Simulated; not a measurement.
# LiF (Griceite, Fm-3m) under uniaxial strain along [001]

Wanted: the shifts of the zone-centre modes of LiF (Griceite, Fm-3m) with strain.

Program: an electronic-structure code. Level of theory: DFT LDA, scalar-relativistic, plane waves, PAW; PAW set soft_1. Results are calculated unless marked as measured.

## (1) The structure

It takes space group Fm-3m (No. 225, cubic). The conventional cell has a = 4.028 Å, b = 4.028 Å, c = 4.028 Å, α = 90.00°, β = 90.00°, γ = 90.00°. Nearest to Li lie 6 F at 2.01 Å. F has 6 Li at 2.01 Å nearest. Farther neighbours and most contacts between anions are not listed.

## (2) Bringing the structure to rest

The cell and atoms are relaxed, since residual forces and stress would shift the frequencies.

input.yaml

```yaml
crystal:
  lattice:
    - [0.0, 2.014, 2.014]
    - [2.014, 0.0, 2.014]
    - [2.014, 2.014, 0.0]
  atoms:
    - { symbol: Li, position: [0.0, 0.0, 0.0] }
    - { symbol: F, position: [0.5, 0.5, 0.5] }
kpoints:
  mp_grid: { grid: [10, 10, 10] }
hamiltonian:
  xc: lda
  pseudopotentials: { kind: paw, paw: { folder: soft_1 }, xc_functional: pbe }
scf:
  occupations: { method: gaussian, width: 0.02 }
output:
  forces: true
  stress: true
  eigenvalues: true
  write_density: true
  write_potential: true
  elf: true
  volumetric_format: npy
relax:
  adjacent_minimum: "off"
  f_tol: 0.005
  max_steps: 80
  cell: { stress_tol: 0.05 }
```

Command:

```console
$ dft run input.yaml --threads 4 --pin off --max-ram 10240MiB --backend cpu --events-out ev --progress --plain --runs-dir out
```

Numbers of over 12 decimals in the logs are rounded to 6 here.

Output:

```text
Engine: dft, aarch64-unknown-linux-gnu
Pseudopotentials: kind: paw
Pseudopotential: Li, paw, valence charge 3, recommended cutoff 420 eV (normal), soft_1/Li.paw
Pseudopotential: F, paw, valence charge 7, recommended cutoff 420 eV (normal), soft_1/F.paw
Functional definition: SPW92
  exchange = slater_x
  correlation = pw_c
Crystal: 2 atoms, lattice volume = 16.338 Å³
Basis set: ecut = 420 eV, 331 PW (Γ)
Bands: 9, of which v1, the nominal top of the filled ones, is band 5 counted from 1 (4 counted from 0)
Symmetry: 48 space group operations
Space group: Fm-3m (ITA 225), of the structure as read, at distance tolerance 2.5e-5 Å
k-points: 47 of 1000
Non-local potential: Li, projectors of the file, l = 0: 3, l = 1: 2, l = 2: 1
Non-local potential: F, projectors of the file, l = 0: 2, l = 1: 2, l = 2: 1
PAW form: soft (Blöchl's): semilocal exchange-correlation on the pseudo side does not see the compensation charge
PAW frozen core: F, regenerated for the run's functional, and the local potential with it (the file was generated under x = pbe(κ = 0.804, μ = 0.219515), c = pbe(β = 0.066725))
PAW one-centre angular grid: Li, 110 points (default); XC on 64 Gauss nodes
PAW one-centre angular grid: F, 110 points (default); XC on 64 Gauss nodes
Initial density: superposition of atomic densities (chi_scale 0.1, normalization cell, long waves kept (reshape's long-wave potential 0.00 eV rms))
Initial wavefunctions: pseudopotential atomic-orbital guess
Functional: x = slater, c = lda
SCF iter   1: F=—  HF=-998.658595 eV  |F-HF|=—  |Δ(HF+E_count)|=         —  Δρ=6.37e-2  dr2=3.76e-1  ethr=3.10e-3  ⟨swp⟩=4.6  Hψ=2627  notcnv=0
preconditioner: auto → none  [insulator: Δε(μ)=8.155 eV  Ē_g=21.568 eV  σ=0.020 eV  W_gap=1.00  n_scr=0 (ndim 8)  ℏωp=26.0 eV  f_vac=0.000  D(μ)=0.00/eV (n_scr^D=0)  ε∞_Penn≈2.5]
SCF iter   2: F=—  HF=-998.670877 eV  |F-HF|=—  |Δ(HF+E_count)|=   1.23e-2  Δρ=3.42e-2  dr2=9.34e-2  ethr=3.10e-3  ⟨swp⟩=2.3  Hψ=1020  notcnv=0
SCF iter   3: F=—  HF=-998.671023 eV  |F-HF|=—  |Δ(HF+E_count)|=   1.45e-4  Δρ=1.43e-2  dr2=1.76e-2  ethr=9.34e-4  ⟨swp⟩=2.4  Hψ=749  notcnv=0
SCF iter   4: F=—  HF=-998.671223 eV  |F-HF|=—  |Δ(HF+E_count)|=   2.00e-4  Δρ=6.54e-4  dr2=3.65e-5  ethr=1.76e-4  ⟨swp⟩=2.5  Hψ=731  notcnv=0
SCF iter   5: F=—  HF=-998.671245 eV  |F-HF|=—  |Δ(HF+E_count)|=   2.19e-5  Δρ=3.32e-5  dr2=5.09e-8  ethr=1.00e-9  ⟨swp⟩=7.1  Hψ=2827  notcnv=0
SCF iter   6: F=-998.671245 eV  HF=-998.671245 eV  |F-HF|=1.66e-9  |Δ(HF+E_count)|=   1.02e-7  Δρ=5.92e-6  dr2=3.67e-9  ethr=5.09e-10  ⟨swp⟩=7.5  Hψ=2460  notcnv=0
SCF 1 converged in 6 iterations: F = -998.671245 eV  dr2 = 3.67e-9
  greatest PAW one-centre occupation: 1.000 electrons in one spin orbital (limit 2), on the Li atom at site 0 (counted from 0), in its partial waves of l = 0
relax step   1: F+E_penalty+E_count = -998.67124471 eV  Δ(F+E_penalty+E_count) = +0.000e0 eV  max|allowed force component| = 8.092e-29 eV/Å  Δτ_max = 0.0000 Å  P = -6.534 GPa  Ω = 16.338 Å³  (6 SCF iters, dr2 threshold 1.00e-7 eV, accepted)
Crystal: 2 atoms, lattice volume = 15.889 Å³
Initial density: handed on by an earlier stage of this run
Initial wavefunctions: those handed on with the density
iter 1 solved again at ethr=1.78e-6 eV; its pass at ethr=3.10e-3 eV (dr2=1.78e-4 eV) is discarded
SCF iter   1: F=—  HF=-998.688834 eV  |F-HF|=—  |Δ(HF+E_count)|=         —  Δρ=1.81e-3  dr2=1.94e-4  ethr=1.78e-6  ⟨swp⟩=1.1  Hψ=3455  notcnv=0
preconditioner: auto → none  [insulator: Δε(μ)=9.094 eV  Ē_g=22.504 eV  σ=0.020 eV  W_gap=1.00  n_scr=0 (ndim 8)  ℏωp=26.3 eV  f_vac=0.000  D(μ)=0.00/eV (n_scr^D=0)  ε∞_Penn≈2.4]
SCF iter   2: F=—  HF=-998.688775 eV  |F-HF|=—  |Δ(HF+E_count)|=   5.96e-5  Δρ=5.83e-4  dr2=3.45e-5  ethr=1.78e-6  ⟨swp⟩=2.7  Hψ=622  notcnv=0
SCF iter   3: F=—  HF=-998.688766 eV  |F-HF|=—  |Δ(HF+E_count)|=   8.16e-6  Δρ=3.71e-4  dr2=8.60e-6  ethr=3.45e-7  ⟨swp⟩=2.1  Hψ=633  notcnv=0
SCF iter   4: F=-998.688765 eV  HF=-998.688765 eV  |F-HF|=7.46e-9  |Δ(HF+E_count)|=   1.57e-6  Δρ=2.40e-5  dr2=2.68e-8  ethr=2.00e-9  ⟨swp⟩=5.0  Hψ=2103  notcnv=0
SCF 2 converged in 4 iterations: F = -998.688765 eV  dr2 = 2.68e-8
relax step   2: F+E_penalty+E_count = -998.68876479 eV  Δ(F+E_penalty+E_count) = -1.752e-2 eV  max|allowed force component| = 6.837e-29 eV/Å  Δτ_max = 0.0000 Å  P = -4.626 GPa  Ω = 15.889 Å³  energy of the carried Pulay correction = +1.821e-3 eV  (4 SCF iters, dr2 threshold 2.00e-7 eV, accepted)
Crystal: 2 atoms, lattice volume = 14.897 Å³
Basis set: ecut = 420 eV, 283 PW (Γ)
iter 1 solved again at ethr=1.16e-5 eV; its pass at ethr=3.10e-3 eV (dr2=1.16e-3 eV) is discarded
SCF iter   1: F=—  HF=-998.706709 eV  |F-HF|=—  |Δ(HF+E_count)|=         —  Δρ=4.52e-3  dr2=1.18e-3  ethr=1.16e-5  ⟨swp⟩=1.0  Hψ=3489  notcnv=0
preconditioner: auto → none  [insulator: Δε(μ)=9.724 eV  Ē_g=23.228 eV  σ=0.020 eV  W_gap=1.00  n_scr=0 (ndim 8)  ℏωp=27.2 eV  f_vac=0.000  D(μ)=0.00/eV (n_scr^D=0)  ε∞_Penn≈2.4]
SCF iter   2: F=—  HF=-998.706350 eV  |F-HF|=—  |Δ(HF+E_count)|=   3.59e-4  Δρ=1.39e-3  dr2=1.90e-4  ethr=1.16e-5  ⟨swp⟩=2.6  Hψ=781  notcnv=0
SCF iter   3: F=—  HF=-998.706302 eV  |F-HF|=—  |Δ(HF+E_count)|=   4.74e-5  Δρ=8.61e-4  dr2=4.37e-5  ethr=1.90e-6  ⟨swp⟩=2.3  Hψ=621  notcnv=0
SCF iter   4: F=—  HF=-998.706295 eV  |F-HF|=—  |Δ(HF+E_count)|=   7.21e-6  Δρ=5.53e-5  dr2=1.24e-7  ethr=2.00e-9  ⟨swp⟩=6.0  Hψ=2882  notcnv=0
SCF iter   5: F=-998.706295 eV  HF=-998.706295 eV  |F-HF|=2.94e-10  |Δ(HF+E_count)|=   4.53e-8  Δρ=3.38e-6  dr2=8.48e-10  ethr=1.24e-9  ⟨swp⟩=7.7  Hψ=2559  notcnv=0
SCF 3 converged in 5 iterations: F = -998.706295 eV  dr2 = 8.48e-10
relax step   3: F+E_penalty+E_count = -998.70629510 eV  Δ(F+E_penalty+E_count) = -1.753e-2 eV  max|allowed force component| = 3.593e-29 eV/Å  Δτ_max = 0.0000 Å  P = +0.588 GPa  Ω = 14.897 Å³  energy of the carried Pulay correction = +6.030e-3 eV  (5 SCF iters, dr2 threshold 2.00e-7 eV, accepted)
[...]
relax step   4: F+E_penalty+E_count = -998.70601194 eV  Δ(F+E_penalty+E_count) = +2.832e-4 eV  max|allowed force component| = 1.012e-29 eV/Å  Δτ_max = 0.0000 Å  P = -0.046 GPa  Ω = 15.002 Å³  energy of the carried Pulay correction = +5.569e-3 eV  (4 SCF iters, dr2 threshold 2.00e-7 eV, accepted)
[...]
relax step   5: F+E_penalty+E_count = -998.70258130 eV  Δ(F+E_penalty+E_count) = +3.431e-3 eV  max|allowed force component| = 9.475e-30 eV/Å  Δτ_max = 0.0000 Å  P = -0.517 GPa  Ω = 15.002 Å³  stress off target by 5.17e-1 GPa  SCF on the basis re-selected at this cell (its energy is not comparable with the rows above)  (5 SCF iters)
[...]
relax step   6: F+E_penalty+E_count = -998.70309017 eV  Δ(F+E_penalty+E_count) = -5.089e-4 eV  max|allowed force component| = 1.005e-29 eV/Å  Δτ_max = 0.0000 Å  P = +0.009 GPa  Ω = 14.916 Å³  energy of the carried Pulay correction = +3.711e-4 eV  (4 SCF iters, dr2 threshold 2.00e-7 eV, accepted)
iter 1 solved again at ethr=5.33e-6 eV; its pass at ethr=3.10e-3 eV (dr2=5.33e-4 eV) is discarded
SCF iter   1: F=—  HF=-998.702714 eV  |F-HF|=—  |Δ(HF+E_count)|=         —  Δρ=7.26e-5  dr2=1.16e-7  ethr=5.33e-6  ⟨swp⟩=1.7  Hψ=3444  notcnv=0
eigensolver tolerance schedule: the retry pair's looser diagonalisation over-reported the residual by 4605.99 of it (diagonalisation noise at an unbounded share of the residual, at the tolerance the schedule requests for it); recorded, not acted on — ethr = c·dr2/N_el stays at c = 1.0e-1
preconditioner: auto → none  [insulator: Δε(μ)=9.707 eV  Ē_g=23.209 eV  σ=0.020 eV  W_gap=1.00  n_scr=0 (ndim 8)  ℏωp=27.2 eV  f_vac=0.000  D(μ)=0.00/eV (n_scr^D=0)  ε∞_Penn≈2.4]
SCF iter   2: F=—  HF=-998.702714 eV  |F-HF|=—  |Δ(HF+E_count)|=   3.60e-7  Δρ=2.79e-5  dr2=3.06e-8  ethr=1.16e-9  ⟨swp⟩=2.0  Hψ=615  notcnv=0
SCF iter   3: F=—  HF=-998.702714 eV  |F-HF|=—  |Δ(HF+E_count)|=   3.98e-9  Δρ=1.41e-5  dr2=4.18e-9  ethr=3.06e-10  ⟨swp⟩=2.0  Hψ=547  notcnv=0
SCF iter   4: F=-998.702714 eV  HF=-998.702714 eV  |F-HF|=9.09e-12  |Δ(HF+E_count)|=  7.76e-10  Δρ=8.71e-7  dr2=1.92e-11  ethr=1.00e-12  ⟨swp⟩=3.3  Hψ=1688  notcnv=0
SCF 7 converged in 4 iterations: F = -998.702714 eV  dr2 = 1.92e-11
relax step   7: F+E_penalty+E_count = -998.70271368 eV  Δ(F+E_penalty+E_count) = +3.765e-4 eV  max|allowed force component| = 1.113e-29 eV/Å  Δτ_max = 0.0000 Å  P = -0.021 GPa  Ω = 14.916 Å³  stress off target by 2.14e-2 GPa  SCF on the basis re-selected at this cell (its energy is not comparable with the rows above)  (4 SCF iters)
basis re-selected at this cell: Δ(F+E_penalty+E_count) = +3.765e-4 eV, ΔP = -0.030 GPa vs the last step (what re-selecting the basis moved, of the pressure what is left beyond the Pulay correction that the steps carried, after the strain that the cell walked since its last selection, with what the two solves' SCF thresholds leave and, on support functions, any second-order correction that the steps lacked; it is no m [...]
SCF converged after 4 iterations
Free energy (F): -998.702714 eV
Harris-Foulkes:  -998.702714 eV  (|F-HF|=9.09e-12)
Internal energy: -998.702714 eV  (E = F + TS)
E sigma→0 (E₀):  -998.702714 eV
Fermi energy:    6.172737 eV
--- Per-component energies (eV) ---
  E_band       = -112.408799
  E_kinetic    = 215.530904
  E_local      = -625.402171  (includes V_loc(G=0)·N_el)
  E_nonlocal   = 70.477206
  E_hartree    = 214.247895
  E_xc         = -85.522342
  E_vxc        = -110.865273  (∫ρ·V_xc dr)
  E_paw        = -213.840375  (= ΣΔE_a)
  E_vpaw       = -90.646241  (= ΣTr[D̂ρ^β])
  E_aug_tail   = 0.001029  (compensation charges beyond the density's cutoff)
  E_ewald      = -574.308111
  E_core_change = 0.113252  (= ΣΔE_core)
  E_smearing   = -0.000000  (= −TS)
  E_closure    = -0.000000  (closes the sum)
  Σ components = -998.702714   (vs F -998.702714, Δ=0.00e0)
--- Forces (eV/Å), atoms counted from 1 ---
  atom   1  Li    -0.00000000     0.00000000    -0.00000000
  atom   2  F      0.00000000    -0.00000000     0.00000000
  max |Σ_I F_I| component: 2.19e-29 eV/Å
--- Stress (GPa, compression-positive) ---
       -0.021363       0.000000      -0.000000
       -0.000000      -0.021363      -0.000000
       -0.000000       0.000000      -0.021363
  P = ⅓ Tr σ = -0.0214 GPa (-0.214 kbar)
--- Band table (eV; the first three rows and the last of 47) ---
  k-point 0: bands = ["-38.2259", "-18.5188", "1.3190", "1.3190", "1.3190", "11.0265", "25.9459", "25.9459", "25.9459"]
  k-point 1: bands = ["-38.2162", "-18.4746", "0.9960", "1.2920", "1.2920", "11.3056", "23.0202", "24.5563", "24.5563"]
  k-point 2: bands = ["-38.1909", "-18.3549", "0.2194", "1.2236", "1.2236", "11.8885", "20.5055", "22.9567", "22.9567"]
  k-point 46: bands = ["-38.0976", "-17.6873", "-1.4827", "-0.7631", "0.3913", "16.6374", "16.8464", "19.2451", "21.5291"]
--- Relaxed structure (5 steps of the walk, 5 accepted, 2 SCFs on fresh bases) ---
  F+E_penalty+E_count = -998.70271368 eV   max|allowed force component| = 1.113e-29 eV/Å   (the final SCF, on the basis selected at the relaxed cell)
  cell:  # Å, volume = 14.9157 Å³
    - [0, 1.953758, 1.953758]
    - [1.953758, 0, 1.953758]
    - [1.953758, 1.953758, 0]
  atoms:
    - { symbol: Li, position: [0, 0, 0] }
    - { symbol: F, position: [0.5, 0.5, 0.5] }
```

It took 1.7 s on 4 threads of Arm Neoverse V1, shared host; peak memory 0.27 GiB; 5.2 s of CPU time.

The steps of the relaxation:

| step | energy less that of the first step (eV) | largest force component (eV/Å) | pressure (GPa) | volume (Å³) |
| --- | --- | --- | --- | --- |
| 1 | 0.0000 | 0.0000 | -6.53 | 16.34 |
| 2 | -0.0175 | 0.0000 | -4.63 | 15.89 |
| 3 | -0.0350 | 0.0000 | 0.59 | 14.90 |
| 4 | -0.0348 | 0.0000 | -0.05 | 15.00 |
| 5* | -0.0313 | 0.0000 | -0.52 | 15.00 |
| 6 | -0.0318 | 0.0000 | 0.01 | 14.92 |
| 7* | -0.0315 | 0.0000 | -0.02 | 14.92 |

Relaxation steps marked * repeat the geometry before them on a plane-wave basis chosen anew for their cell, so energy and pressure can jump there.

Forces are held to the 48 operations that the run works with; a distortion that breaks them can't arise in this run.

| conventional cell, symmetrised | before | after | change |
| --- | --- | --- | --- |
| a (Å) | 4.028 | 3.908 | -3.0 % |
| b (Å) | 4.028 | 3.908 | -3.0 % |
| c (Å) | 4.028 | 3.908 | -3.0 % |
| volume (Å³/atom) | 8.17 | 7.46 | -8.7 % |

The relaxed structure:

```xyz
2
Lattice="0.0000 1.9538 1.9538 1.9538 0.0000 1.9538 1.9538 1.9538 0.0000" Properties=species:S:1:pos:R:3 pbc="T T T"
Li    0.0000    0.0000    0.0000
F     1.9538    1.9538    1.9538
```

Numbers from this step:

* pressure: -0.02136 GPa
* gap on the k-mesh: 9.707 eV
* volume per atom: 7.458 Å³

Electrostatic potential energy in the ac plane of the conventional cell at fractional y = 0.000, with atoms of Li and F within 0.2 Å of it. With pseudopotentials it is smooth inside the atoms' cores, unlike the true potential.

Ten even steps from '0' (-41 eV) to '9' (8 eV), each cell a mean:
```
24798400169863
56899743589976
89999988999998
99999999999999
57999876799986
13799643579951
01598521369830
01698632479840
35899765689974
89999988999998
99999999999999
67999865799987
35799511379964
13698300159852
```
Columns run along a (3.9 Å; values clipped at the 3rd and 97th percentile), rows up along c (3.9 Å), edges of the conventional cell, whose origin can differ from the input's. Atoms in or near the plane, at fractional coordinates: Li at (0.00, 0.00), Li at (0.50, 0.50), F at (0.50, 0.00), F at (0.00, 0.50).

ELF in the ac plane of the conventional cell at fractional y = 0.000, with atoms of Li and F within 0.2 Å of it. It is the smooth field of the valence electrons, not physical close to the nuclei.

Values, 14 rows by 14 columns, each cell a mean:
```
0.84 0.49 0.09 0.26 0.67 0.78 0.69 0.65 0.76 0.78 0.52 0.11 0.22 0.70
0.28 0.12 0.04 0.17 0.53 0.74 0.78 0.78 0.78 0.69 0.37 0.07 0.06 0.22
0.12 0.10 0.07 0.08 0.28 0.53 0.67 0.71 0.64 0.44 0.15 0.05 0.07 0.11
0.56 0.48 0.30 0.10 0.08 0.17 0.26 0.26 0.21 0.11 0.05 0.15 0.37 0.52
0.78 0.75 0.61 0.30 0.07 0.04 0.09 0.13 0.07 0.03 0.11 0.44 0.69 0.78
0.72 0.77 0.75 0.48 0.10 0.12 0.49 0.64 0.36 0.07 0.21 0.64 0.78 0.76
0.54 0.72 0.78 0.56 0.12 0.28 0.84 0.94 0.64 0.13 0.26 0.71 0.78 0.65
0.65 0.76 0.78 0.52 0.11 0.22 0.70 0.84 0.49 0.09 0.26 0.67 0.78 0.69
0.78 0.78 0.69 0.37 0.07 0.06 0.22 0.28 0.12 0.04 0.17 0.53 0.74 0.78
0.71 0.64 0.44 0.15 0.05 0.07 0.11 0.12 0.10 0.07 0.08 0.28 0.53 0.67
0.26 0.21 0.11 0.05 0.15 0.37 0.52 0.56 0.48 0.30 0.10 0.08 0.17 0.26
0.13 0.07 0.03 0.11 0.44 0.69 0.78 0.78 0.75 0.61 0.30 0.07 0.04 0.09
0.64 0.36 0.07 0.21 0.64 0.78 0.76 0.72 0.77 0.75 0.48 0.10 0.12 0.49
0.94 0.64 0.13 0.26 0.71 0.78 0.65 0.54 0.72 0.78 0.56 0.12 0.28 0.84
```
Columns run along a (3.9 Å), rows up along c (3.9 Å), edges of the conventional cell, whose origin can differ from the input's. Atoms in or near the plane, at fractional coordinates: Li at (0.00, 0.00), Li at (0.50, 0.50), F at (0.50, 0.00), F at (0.00, 0.50).

Valence density in the ac plane of the conventional cell at fractional y = 0.000, with atoms of Li and F within 0.2 Å of it. It is the smooth field of the valence electrons, not physical close to the nuclei.

Values in e/Å³, 14 rows by 14 columns, each cell a mean:
```
 6  2  0  0  1  3  8 10  6  2  0  0  1  4
 1  1  0  0  0  1  3  4  2  1  0  0  0  1
 0  0  0  0  0  0  1  1  1  0  0  0  0  0
 0  0  0  0  0  0  0  0  0  0  0  0  0  0
 2  1  1  0  0  0  0  0  0  0  0  0  1  2
 7  4  1  0  0  1  2  4  2  0  0  1  2  6
13  7  2  0  0  1  6  8  4  0  0  1  4 10
10  6  2  0  0  1  4  6  2  0  0  1  3  8
 4  2  1  0  0  0  1  1  1  0  0  0  1  3
 1  1  0  0  0  0  0  0  0  0  0  0  0  1
 0  0  0  0  0  0  0  0  0  0  0  0  0  0
 0  0  0  0  0  1  2  2  1  1  0  0  0  0
 4  2  0  0  1  2  6  7  4  1  0  0  1  2
 8  4  0  0  1  4 10 13  7  2  0  0  1  6
```
Columns run along a (3.9 Å), rows up along c (3.9 Å), edges of the conventional cell, whose origin can differ from the input's. Atoms in or near the plane, at fractional coordinates: Li at (0.00, 0.00), Li at (0.50, 0.50), F at (0.50, 0.00), F at (0.00, 0.50).

In this step the volume went from 8.17 to 7.46 Å³/atom.

## (3) Bringing the structure to rest

The relaxation is repeated from its end on the same settings, as a check that it has come to rest.

Edit input.yaml of step 2 so:

```diff
@@ -2,5 +2,5 @@
   lattice:
-    - [0.0, 2.014, 2.014]
-    - [2.014, 0.0, 2.014]
-    - [2.014, 2.014, 0.0]
+    - [0.0, 1.9537582109, 1.9537582109]
+    - [1.9537582109, 0.0, 1.9537582109]
+    - [1.9537582109, 1.9537582109, 0.0]
   atoms:
```

Output:

```text
[...]
Crystal: 2 atoms, lattice volume = 14.916 Å³
Basis set: ecut = 420 eV, 283 PW (Γ)
Bands: 9, of which v1, the nominal top of the filled ones, is band 5 counted from 1 (4 counted from 0)
Symmetry: 48 space group operations
[...]
k-points: 47 of 1000
[...]
P = ⅓ Tr σ = -0.0214 GPa (-0.214 kbar)
--- Band table (eV; the first three rows and the last of 47) ---
[...]
--- Relaxed structure (1 steps of the walk, 1 accepted, 1 SCFs on fresh bases) ---
[...]
cell:  # Å, volume = 14.9157 Å³
    - [0.0, 1.9537582109, 1.9537582109]
    - [1.9537582109, 0.0, 1.9537582109]
    - [1.9537582109, 1.9537582109, 0.0]
  atoms:
    - { symbol: Li, position: [0.0, 0.0, 0.0] }
    - { symbol: F, position: [0.5, 0.5, 0.5] }
[key lines of the parts left out:]
SCF converged after 4 iterations
Free energy (F): -998.702714 eV
Fermi energy:    6.172737 eV
```

Run time: 0.58 s. Hardware: 4 threads; peak memory 0.26 GiB; 1.6 s of CPU time.

Little changed from the start: no atom moved by 0.005 Å and no cell edge by 0.1 %.

Numbers from this step:

| Property | Result |
| --- | --- |
| pressure | -0.02135 GPa |

In this step the volume went from 7.46 to 7.46 Å³/atom.

## (4) Tight relaxation

Phonons need small forces and stress, so the relaxation is finished with tight tolerances on 12×12×12 k points.

input.yaml, the sections that differ from step 3:

```yaml
kpoints:
  mp_grid: { grid: [12, 12, 12] }
scf:
  occupations: { method: fixed }
output:
  forces: true
  stress: true
  eigenvalues: true
relax:
  adjacent_minimum: "off"
  f_tol: 0.001
  max_steps: 60
  cell: { stress_tol: 0.01 }
# crystal, hamiltonian: as in step 3
```

Output:

```text
[...]
Crystal: 2 atoms, lattice volume = 14.916 Å³
Basis set: ecut = 420 eV, 283 PW (Γ)
Bands: 9, of which v1, the nominal top of the filled ones, is band 5 counted from 1 (4 counted from 0)
Symmetry: 48 space group operations
[...]
k-points: 72 of 1728
[...]
P = ⅓ Tr σ = -0.0039 GPa (-0.039 kbar)
--- Band table (eV; the first three rows and the last of 72) ---
[...]
--- Relaxed structure (3 steps of the walk, 3 accepted, 1 SCFs on fresh bases) ---
[...]
cell:  # Å, volume = 14.9126 Å³
    - [0, 1.953626, 1.953626]
    - [1.953626, 0, 1.953626]
    - [1.953626, 1.953626, 0]
  atoms:
    - { symbol: Li, position: [0, 0, 0] }
    - { symbol: F, position: [0.500000, 0.500000, 0.500000] }
[key lines of the parts left out:]
SCF converged after 5 iterations
Free energy (F): -998.702733 eV
Fermi energy:    1.321657 eV
```

The job ended after 1.1 s (4 threads; peak memory 0.26 GiB; 3.3 s of CPU time).

Little changed from the start: no atom moved by 0.005 Å and no cell edge by 0.1 %.

Numbers from this step:

```
pressure          : -0.003897 GPa
gap on the k-mesh : 9.709 eV
volume per atom   : 7.456 Å³
```

The forces vanish by symmetry and the pressure is -0.004 GPa, within the tolerances set. The cell now holds 7.46 Å³/atom.

(Part 1 of 3 ends here.)

[Logs are printed without paths, hosts, clocks, repeated set-up lines and the standing remarks that a program may print on its own settings, such as how far it seeks lower states.]

[Hosts, paths, dates, database ids (printed as entryN), source tags and the programs' standing remarks are cut or masked in the printed files.]
